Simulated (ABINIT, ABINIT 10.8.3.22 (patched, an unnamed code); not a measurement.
**RbH (Fm-3m): changed settings of a GW run in ABINIT**

Aim: change inputs of a GW run on RbH (Fm-3m) and see what moves.

Calculated with ABINIT 10.8.3.22 (patched build); LDA and many-body steps on it, plane waves.

Report form: the programs' logs are mostly left out.

The database entry behind the starting cell differs from later determinations by our own check (0.1 to 0.3 % short, probably kX units), so it need not match the best structure at ambient conditions.

## 1. Set-up

The structure is cubic, space group Fm-3m (No. 225). The conventional cell has a = 6.037 Å, b = 6.037 Å, c = 6.037 Å, α = 90.00°, β = 90.00°, γ = 90.00°. Nearest to Rb lie 6 H at 3.02 Å. Nearest to H lie 6 Rb at 3.02 Å. Farther neighbours are not listed.

The cell and positions come from the Crystallography Open Database and are kept as given unless a step says otherwise.

## 2. Screening, 4×4×4 mesh, 55 bands, screening to 114.3 eV

This step: ABINIT 10.8.3.22 (patched build); RPA screening on LDA, plane waves, norm-conserving pseudopotentials.

The RPA dielectric matrix is built and inverted for each q.

run.abi

```
acell 3*1.0 Angstrom
rprim 
  -0.000000000000 3.018500000000 3.018500000000
  3.018500000000 -0.000000000000 3.018500000000
  3.018500000000 3.018500000000 0.000000000000
ntypat 2
znucl 37 1
natom 2
typat 1 2
xred 
  0.000000000000 0.000000000000 0.000000000000
  0.500000000000 0.500000000000 0.500000000000
pp_dirpath "pseudos"
pseudos "Rb.upf, H.upf"
ecut 31
ngkpt 4 4 4
nshiftk 1
shiftk 0 0 0
kptopt 1
chksymbreak 0
istwfk *1
occopt 1
irdwfk 1
optdriver 3
nband 55
ecuteps 4.2
inclvkb 2
awtr 1
symchi 1
indata_prefix "in"
outdata_prefix "out"
tmpdata_prefix "tmp"
```

Command:

```sh
$ abinit run.abi > log
```

Elapsed: 21 s, on 1 MPI rank of Intel Xeon Platinum 8259CL at 2.50GHz (Skylake/Cascade Lake), shared host; peak memory 0.23 GiB.

This step gave:

```
ε∞ with local fields, on this mesh, along the program's q direction : 2.900
the same without local fields                                       : 3.318
plasma frequency                                                    : 15.83 eV
plane waves in the screening matrix                                 : 169
```

Local fields lower ε∞ by 13 %.

## 3. Base

The self-energy is evaluated for the states that the input lists, and the levels follow from it, in one-shot runs by the linearised quasiparticle equation.

This step: G0W0 on LDA, plane waves, norm-conserving pseudopotentials.

run.abi, as its differences from that of step 2:

```diff
@@ -23,8 +23,17 @@
 irdwfk 1
-optdriver 3
+optdriver 4
 nband 55
+gwcalctyp 0
+ecutsigx 31
+symsigma 1
+nkptgw 2
+kptgw 
+  0.5000000000 0.0000000000 0.0000000000
+  0.0000000000 0.0000000000 0.0000000000
+bdgw 
+  3 8
+  2 9
 ecuteps 4.2
-inclvkb 2
-awtr 1
-symchi 1
+irdscr 1
+ppmodel 1
 indata_prefix "in"
```

Command:

```sh
$ abinit run.abi > log
```

It took 18 s on 1 MPI rank; peak memory 0.25 GiB.

Numbers from this step:

```
G0W0 gap on the points computed              : 5.018 eV
starting gap on the mesh                     : 2.536 eV
k of the valence top                         : 0.5, 0, 0
k of the conduction bottom                   : 0.5, 0, 0
Z at the valence top                         : 0.782
Z at the conduction bottom                   : 0.836
least direct G0W0 gap on the computed points : 5.018 eV
```

The gap on the mesh goes from 2.54 eV to 5.02 eV, a correction of +2.48 eV.

## 4. Broadening of the poles

run.abi, as its differences from that of step 3:

```diff
@@ -38,2 +38,3 @@
 ppmodel 1
+zcut 0.01 eV
 indata_prefix "in"
```

Command:

```sh
$ abinit run.abi > log
```

The job ended after 18 s (1 MPI rank; peak memory 0.25 GiB).

This step gave:

- G0W0 gap on the points computed: 5.018 eV
- starting gap on the mesh: 2.536 eV
- k of the valence top: 0.5, 0, 0
- k of the conduction bottom: 0.5, 0, 0
- Z at the valence top: 0.782
- Z at the conduction bottom: 0.836
- least direct G0W0 gap on the computed points: 5.018 eV

Against G0W0 in ABINIT (4×4×4 mesh, 55 bands, screening to 114.3 eV, Godby-Needs plasmon pole), the gap moves by +0.000 eV.

## 5. Side by side

Times are wall times on 1 MPI rank of Intel Xeon Platinum 8259CL at 2.50GHz (Skylake/Cascade Lake), shared host, good to a factor of about two. A run's time includes the screening step that it read.

```
                    run   mesh  bands  screening cutoff (eV)  DFT gap (eV)  gap on the mesh (eV)  direct (eV)  ε∞ used  time
                   base  4×4×4     55                  114.3         2.536                 5.018        5.018     2.90  38 s
broadening of the poles  4×4×4     55                  114.3         2.536                 5.018        5.018     2.90  38 s
```

## 6. What came out

```yaml
base: 5.018 eV
broadening_of_the_poles: 5.018 eV
known_limits: not at the basis limit; no spin-orbit coupling
```

**Reading.** Broadening of the poles: no change against base (keys changed: zcut). Bands and cutoff are finite, so the gap is not at the basis limit. The miss can reach some tenths of an eV and take either sign; the mesh is an error of its own. In the G0W0 runs levels were corrected at 2 k points alone, so a gap called «on the mesh» is the least over those, and an edge elsewhere would be missed. The many-body steps are scalar-relativistic: spin-orbit coupling is not in them.

[Paths, hosts, dates, memory and timing lines, banners, echoed tables and standing remarks are left out of the program output.]

[Logs are printed without paths, hosts, clocks, repeated set-up lines and the standing remarks that a program may print on its own settings, such as how far it seeks lower states.]

[Runs of the session that timed out or met a known fault of the program may be left out.]

[Hosts, paths, dates, database ids (printed as entryN), source tags and the programs' standing remarks are cut or masked in the printed files.]

[G0W0 gaps are taken among the corrected bands and points alone; a level outside them can change the order at an edge.]

[Where the unnamed code stands beside ABINIT at settings called matched, ABINIT's density can come from a denser mesh and the files from another edition; pairs whose starting gaps differed by over 0.03 eV were left out, so agreement reads better than it is.]
